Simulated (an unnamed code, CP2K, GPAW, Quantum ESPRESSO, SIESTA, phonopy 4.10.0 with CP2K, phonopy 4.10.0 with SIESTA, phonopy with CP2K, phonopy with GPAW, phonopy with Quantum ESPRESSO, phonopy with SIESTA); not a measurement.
# Zr (Zirconium): modes at Γ in several programs, part 2 of 2

Aim: the zone-centre modes of Zr (Zirconium) from the forces on displaced atoms, in more than one program.

Quantum ESPRESSO 7.5; DFT PBE, plane waves, GBRV ultrasoft pseudopotentials (first level; the others are named where they enter).

So far, highest optical zone-centre mode (no LO-TO term) (cm⁻¹): step 5 (from forces to phonons, Quantum ESPRESSO PBE (own cell)) 154; step 7 (from forces to phonons, GPAW PBE) 153.

### Step 9. Displaced cells, SIESTA PBE DZP

Strictly confined atomic orbitals (DZP) keep the basis small; forces then carry an error of the basis and a ripple from the real-space grid.

This step: DFT PBE, numerical atomic orbitals (DZP), PseudoDojo norm-conserving pseudopotentials converted to PSML (SIESTA 5.4.2).

The input, forces.py:

```python
import os
import numpy as np
from ase.io import read, write
from ase.units import Rydberg
from ase.calculators.siesta import Siesta
from ase.calculators.siesta.parameters import Species
from glob import glob

def calculator(label):
    return Siesta(label='siesta', directory=label, command='mpirun -n 4 siesta < PREFIX.fdf > PREFIX.out', xc='PBE', basis_set='DZP',
                  energy_shift=0.01 * Rydberg, mesh_cutoff=800 * Rydberg, spin='non-polarized', pseudo_path=os.path.abspath('pseudo'), symlink_pseudos=True,
                  species=[Species(symbol=e, basis_set='DZP', pseudopotential=e + '.psml') for e in ['Zr']],
                  fdf_arguments={'kgrid.MonkhorstPack': ['15 0 0 0.0', '0 15 0 0.0', '0 0 8 0.0'], 'SCF.DM.Tolerance': 1e-6, 'MaxSCFIterations': 200, 'SCF.MustConverge': True,
                                 'ElectronicTemperature': '0.1 eV', 'SCF.Mixer.Weight': 0.2, 'SCF.Mixer.History': 8, 'Diag.ParallelOverK': True,
                                 'Grid.CellSampling': ['0.5 0.5 0.0', '0.5 0.0 0.5', '0.0 0.5 0.5']})

forces = []
for name in sorted(glob('POSCAR-*')):
    atoms = read(name, format='vasp')
    atoms.calc = calculator(name.replace('POSCAR', 'disp'))
    forces.append(atoms.get_forces())
    print(name, 'energy', round(atoms.get_potential_energy(), 6), 'eV  largest force', round(float(abs(forces[-1]).max()), 5), 'eV/A', flush=True)
np.save('forces.npy', np.array(forces))
```

The input, POSCAR:

```
Zr
 1.0000000000000000
     3.2300898942798812    0.0000000000000000    0.0000000000000000
    -1.6150449221399406    2.7973399193875257    0.0000000000000000
     0.0000000000000000    0.0000000000000000    5.1778239999999984
 Zr 
   2
Direct
  0.3333333333333334  0.6666666666666666  0.2500000000000000
  0.6666666666666667  0.3333333333333333  0.7500000000000001
```

The input, displace.py:

```python
import phonopy
from phonopy.interface.calculator import read_crystal_structure, write_supercells_with_displacements

cell, info = read_crystal_structure('POSCAR', interface_mode='vasp')
ph = phonopy.Phonopy(cell, supercell_matrix=[1, 1, 1], primitive_matrix='P')
ph.generate_displacements(distance=0.03)
write_supercells_with_displacements('vasp', ph.supercell, ph.supercells_with_displacements)
ph.save('phonopy_disp.yaml')
print(len(ph.supercells_with_displacements), 'displaced supercells of', len(ph.supercell), 'atoms')
```

Run with:

```
$ python displace.py
$ python forces.py
```

The program printed:

```text
POSCAR-001 energy -2753.612986 eV  largest force 0.11834 eV/A
```

Numbers from this step:

- net force left over, by displaced cell: 2.10e-4 eV/Å

The largest force component is 0.12 eV/Å.

### Step 10. Force constants by phonopy, SIESTA PBE DZP

The input, phonons.py:

```python
import numpy as np
import phonopy

ph = phonopy.load('phonopy_disp.yaml', produce_fc=False, is_nac=False)
f = np.load('forces.npy')
ph.forces = f - f.mean(axis=1, keepdims=True)
ph.produce_force_constants()
ph.symmetrize_force_constants()
ph.run_qpoints([[0, 0, 0]])
print('THz', np.round(ph.qpoints.frequencies[0], 3))
ph.set_irreps([0, 0, 0], degeneracy_tolerance=0.05)
ph.show_irreps()
```

Run with:

```
$ python phonons.py
```

The program printed:

```text
THz [-0.     0.     0.     2.203  2.203  4.991]

-------------------------------
  Irreducible representations
-------------------------------
q-point: [0. 0. 0.]
Point group: 6/mmm
Point group at q-point: 6/mmm

Original rotation matrices:

     1         2         3         4         5         6
 --------  --------  --------  --------  --------  --------
  1  0  0  -1  0  0   1 -1  0  -1  1  0   0 -1  0   0  1  0
  0  1  0   0 -1  0   1  0  0  -1  0  0   1 -1  0  -1  1  0
  0  0  1   0  0 -1   0  0  1   0  0 -1   0  0  1   0  0 -1

     7         8         9        10        11        12
 --------  --------  --------  --------  --------  --------
[...]
13        14        15        16        17        18
 --------  --------  --------  --------  --------  --------
[...]
19        20        21        22        23        24
[...]
Transformation matrix:

 1.000 -0.000  0.000
 0.000  1.000  0.000
 0.000  0.000  1.000

Rotation matrices after transformation matrix:

     E         i        C6        S3        C3        S6
[...]
C2        sgh       C3        S6        C6        S3
[...]
C2''       sgv       C2'       sgd      C2''       sgv
 --------  --------  --------  --------  --------  --------
[...]
C2'       sgd      C2''       sgv       C2'       sgd
 --------  --------  --------  --------  --------  --------
[...]
1  0  0  -1  0  0   1 -1  0  -1  1  0   0 -1  0   0  1  0
  0  0 -1   0  0  1   0  0 -1   0  0  1   0  0 -1   0  0  1

Character table:

  1 (  -0.000): Not found. Try adjusting tolerance value in IRREPS.
    ( 3,   0.0) ( 3, 180.0) ( 2,   0.0) ( 2, 180.0) ( 0,   0.0) ( 0,   0.0)
    ( 1, 180.0) ( 1,   0.0) ( 0,   0.0) ( 0,   0.0) ( 2,   0.0) ( 2, 180.0)
    ( 1, 180.0) ( 1,   0.0) ( 1, 180.0) ( 1,   0.0) ( 1, 180.0) ( 1,   0.0)
[...]
4 (   2.203): E2g
[...]
6 (   4.991): B1g
[...]
( 1, 180.0) ( 1, 180.0) ( 1,   0.0) ( 1,   0.0) ( 1, 180.0) ( 1, 180.0)
    ( 1,   0.0) ( 1,   0.0) ( 1, 180.0) ( 1, 180.0) ( 1,   0.0) ( 1,   0.0)
```

Worked out from the results:

```
highest optical zone-centre mode (no LO-TO term) : 166.5 cm⁻¹
lowest optical zone-centre mode                  : 73.5 cm⁻¹
```

No LO-TO term; unit eigenvectors of the mass-weighted matrix. Modes at Γ:

```
mode  frequency (cm⁻¹)
   1               0.0
   2               0.0
   3               0.0
   4              73.5
   5              73.5
   6             166.5
```

Displacements in mode 4 (73.5 cm⁻¹), the largest set to 1:
```
Zr1  1.00  0.00  0.00
Zr2 -1.00  0.00  0.00
```

Displacements in mode 6 (166.5 cm⁻¹), the largest set to 1:
```
Zr1  0.00  0.00  1.00
Zr2  0.00  0.00 -1.00
```

The highest optical mode goes from 154 cm⁻¹ in the first level to 166 cm⁻¹ in the same cell.

### Step 11. Side by side: Quantum ESPRESSO PBE GBRV ultrasoft 40 (own cell) and SIESTA PBE DZP

Modes are paired by rank here, not by symmetry.

Numbers from this step:

```
root-mean-square difference : 7.46 cm⁻¹
largest difference          : 12.21 cm⁻¹
```

Mode numbers are those of the first run; the acoustic modes at Γ are left out. Frequencies side by side, by row:

```
q (reciprocal lattice)  mode  Quantum ESPRESSO PBE GBRV ultrasoft 40 (own cell) (cm⁻¹)  SIESTA PBE DZP (cm⁻¹)
                 0 0 0     4                                                     70.51                   73.5
                 0 0 0     5                                                     70.51                   73.5
                 0 0 0     6                                                     154.3                  166.5
```

The largest difference on the solved modes is 12.2 cm⁻¹, 7.9 % of the first level's highest frequency, between 154 and 166 cm⁻¹ as paired by rank.

### Step 12. Displaced cells, CP2K GFN1-xTB

Extended tight binding keeps a minimal basis and fitted matrix elements, to save cost against DFT; its parameters were fitted to molecules.

This step: GFN1-xTB tight binding, periodic (CP2K 2026.2).

The input, forces.py:

```python
import os
import numpy as np
from ase.io import read, write
from ase.calculators.cp2k import CP2K
from glob import glob

INP = '''&FORCE_EVAL
 &DFT
  &QS
   METHOD xTB
   EPS_DEFAULT 1E-12
   &XTB
    GFN_TYPE 1
    DO_EWALD T
    CHECK_ATOMIC_CHARGES F
   &END
  &END
  &POISSON
   &EWALD
    EWALD_TYPE SPME
    ALPHA 1.0
    GMAX 75
   &END
  &END
  &KPOINTS
   SCHEME MONKHORST-PACK 15 15 8
   GAMMA_CENTERED T
  &END
  &SCF
   EPS_SCF 1E-6
   SCF_GUESS ATOMIC
   ADDED_MOS 8
   &DIAGONALIZATION
   &END
   &MIXING
    METHOD BROYDEN_MIXING
    ALPHA 0.2
    NBUFFER 10
   &END
   &SMEAR
    METHOD FERMI_DIRAC
    ELECTRONIC_TEMPERATURE 1160
   &END
  &END
 &END
&END'''

def calculator(label):
    return CP2K(command='mpirun -n 4 cp2k.psmp -s', label=label, xc=None, basis_set=None, basis_set_file=None, potential_file=None,
                pseudo_potential=None, cutoff=None, max_scf=200, poisson_solver=None, stress_tensor=False, print_level='MEDIUM', inp=INP)

forces = []
for name in sorted(glob('POSCAR-*')):
    atoms = read(name, format='vasp')
    atoms.calc = calculator(name.replace('POSCAR', 'disp'))
    forces.append(atoms.get_forces())
    print(name, 'energy', round(atoms.get_potential_energy(), 6), 'eV  largest force', round(float(abs(forces[-1]).max()), 5), 'eV/A', flush=True)
    atoms.calc.close()
np.save('forces.npy', np.array(forces))
```

POSCAR is that of step 9.

displace.py is that of step 9.

Run with:

```
$ python displace.py
$ python forces.py
```

The program printed:

```text
POSCAR-001 energy -80.395766 eV  largest force 0.28617 eV/A
```

Numbers from this step:

| Item | Value |
| --- | --- |
| net force left over, by displaced cell | 0 eV/Å |

The largest force component is 0.29 eV/Å.

### Step 13. Force constants by phonopy, CP2K GFN1-xTB

phonons.py is that of step 10.

Run with:

```
$ python phonons.py
```

The program printed:

```text
THz [0.    0.    0.    3.372 3.372 7.762]

-------------------------------
  Irreducible representations
-------------------------------
q-point: [0. 0. 0.]
Point group: 6/mmm
Point group at q-point: 6/mmm

Original rotation matrices:

     1         2         3         4         5         6
 --------  --------  --------  --------  --------  --------
  1  0  0  -1  0  0   1 -1  0  -1  1  0   0 -1  0   0  1  0
  0  1  0   0 -1  0   1  0  0  -1  0  0   1 -1  0  -1  1  0
  0  0  1   0  0 -1   0  0  1   0  0 -1   0  0  1   0  0 -1

     7         8         9        10        11        12
 --------  --------  --------  --------  --------  --------
[...]
13        14        15        16        17        18
 --------  --------  --------  --------  --------  --------
[...]
19        20        21        22        23        24
[...]
Transformation matrix:

 1.000 -0.000  0.000
 0.000  1.000  0.000
 0.000  0.000  1.000

Rotation matrices after transformation matrix:

     E         i        C6        S3        C3        S6
[...]
C2        sgh       C3        S6        C6        S3
[...]
C2''       sgv       C2'       sgd      C2''       sgv
 --------  --------  --------  --------  --------  --------
[...]
C2'       sgd      C2''       sgv       C2'       sgd
 --------  --------  --------  --------  --------  --------
[...]
1  0  0  -1  0  0   1 -1  0  -1  1  0   0 -1  0   0  1  0
  0  0 -1   0  0  1   0  0 -1   0  0  1   0  0 -1   0  0  1

Character table:

  1 (  -0.000): Not found. Try adjusting tolerance value in IRREPS.
    ( 3,   0.0) ( 3, 180.0) ( 2,   0.0) ( 2, 180.0) ( 0,   0.0) ( 0,   0.0)
    ( 1, 180.0) ( 1,   0.0) ( 0,   0.0) ( 0,   0.0) ( 2,   0.0) ( 2, 180.0)
    ( 1, 180.0) ( 1,   0.0) ( 1, 180.0) ( 1,   0.0) ( 1, 180.0) ( 1,   0.0)
[...]
4 (   3.372): E2g
[...]
6 (   7.762): B1g
[...]
( 1, 180.0) ( 1, 180.0) ( 1,   0.0) ( 1,   0.0) ( 1, 180.0) ( 1, 180.0)
    ( 1,   0.0) ( 1,   0.0) ( 1, 180.0) ( 1, 180.0) ( 1,   0.0) ( 1,   0.0)
```

Numbers from this step:

```yaml
highest_optical_zone_centre_mode_no_lo_to_term: 258.9 cm⁻¹
lowest_optical_zone_centre_mode: 112.5 cm⁻¹
```

No LO-TO term; unit eigenvectors of the mass-weighted matrix. Modes at Γ:

```
mode  frequency (cm⁻¹)
   1               0.0
   2               0.0
   3               0.0
   4             112.5
   5             112.5
   6             258.9
```

The highest optical mode goes from 154 cm⁻¹ in the first level to 259 cm⁻¹ in the same cell, which was relaxed with PBE and not with GFN1-xTB.

### Step 14. Side by side: Quantum ESPRESSO PBE GBRV ultrasoft 40 (own cell) and CP2K GFN1-xTB

Modes are paired by rank here, not by symmetry.

Worked out from the results:

- root-mean-square difference: 69.45 cm⁻¹
- largest difference: 104.6 cm⁻¹

Mode numbers are those of the first run; the acoustic modes at Γ are left out. Frequencies side by side, by row:

```
q (reciprocal lattice)  mode  Quantum ESPRESSO PBE GBRV ultrasoft 40 (own cell) (cm⁻¹)  CP2K GFN1-xTB (cm⁻¹)
                 0 0 0     4                                                     70.51                 112.5
                 0 0 0     5                                                     70.51                 112.5
                 0 0 0     6                                                     154.3                 258.9
```

The largest difference on the solved modes is 104.6 cm⁻¹, 68 % of the first level's highest frequency, between 154 and 259 cm⁻¹ as paired by rank.

### Step 15. The ladder

Results are set side by side.

Optical modes at the zone centre, no LO-TO term. Levels:

```
                                            level  volume (Å³/atom)  highest (cm⁻¹)  median (cm⁻¹)  lowest optical (cm⁻¹)  imaginary modes
Quantum ESPRESSO PBE GBRV ultrasoft 40 (own cell)             23.39           154.3           70.5                   70.5                0
                                     GPAW PBE 500             23.39           153.1           70.9                   70.9                0
                                   SIESTA PBE DZP             23.39           166.5           73.5                   73.5                0
                                    CP2K GFN1-xTB             23.39           258.9          112.5                  112.5                0
```

The highest mode spans 153.1 to 258.9 cm⁻¹ over the rows.

### Step 16. Summary of results

- space group after relaxation: P6_3/mmc
- highest and lowest optical mode, Quantum ESPRESSO PBE GBRV ultrasoft 40 (own cell): 154 and 70 cm⁻¹
- highest and lowest optical mode, GPAW PBE 500: 153 and 71 cm⁻¹
- highest and lowest optical mode, SIESTA PBE DZP: 166 and 74 cm⁻¹
- highest and lowest optical mode, CP2K GFN1-xTB: 259 and 112 cm⁻¹
- highest optical zone-centre mode (no LO-TO term) (first level): 154.3 cm⁻¹

**Reading.** With Quantum ESPRESSO PBE the optical modes of Zr (Zirconium) at the zone centre run from 71 to 154 cm⁻¹, so it is stable at Γ. In the first level's cell, GPAW PBE 500 misses Quantum ESPRESSO PBE GBRV ultrasoft 40 by 0.51 %, and CP2K GFN1-xTB, the farthest, misses it by 45 % of its highest frequency (root mean square). Of the further levels GPAW PBE 500 and SIESTA PBE DZP stand closest, 5.2 % apart by the same measure. Where modes are paired by rank, a crossing of modes can hide larger changes than these shares show. No row of the table has an imaginary mode at the zone centre; other wavevectors were not solved. Fitted and semiempirical models are trusted only near the systems that they were fitted to. These are harmonic frequencies at zero temperature: anharmonic shifts and linewidths and thermal expansion are left out. In a metal the frequencies hang on the k mesh and the smearing, most of all near Kohn anomalies. The electrons are smeared by 0.0999611 and 0.1 eV in the forces, which acts like an electron temperature; in a metal or semimetal, modes can move by several per cent with it and with the k mesh.

[Host names and launcher messages were left out of these logs when they were recorded.]

[Logs are printed without paths, hosts, clocks, repeated set-up lines and the standing remarks that a program may print on its own settings, such as how far it seeks lower states.]

[Hosts, paths, dates, database ids (printed as entryN), source tags and the programs' standing remarks are cut or masked in the printed files.]
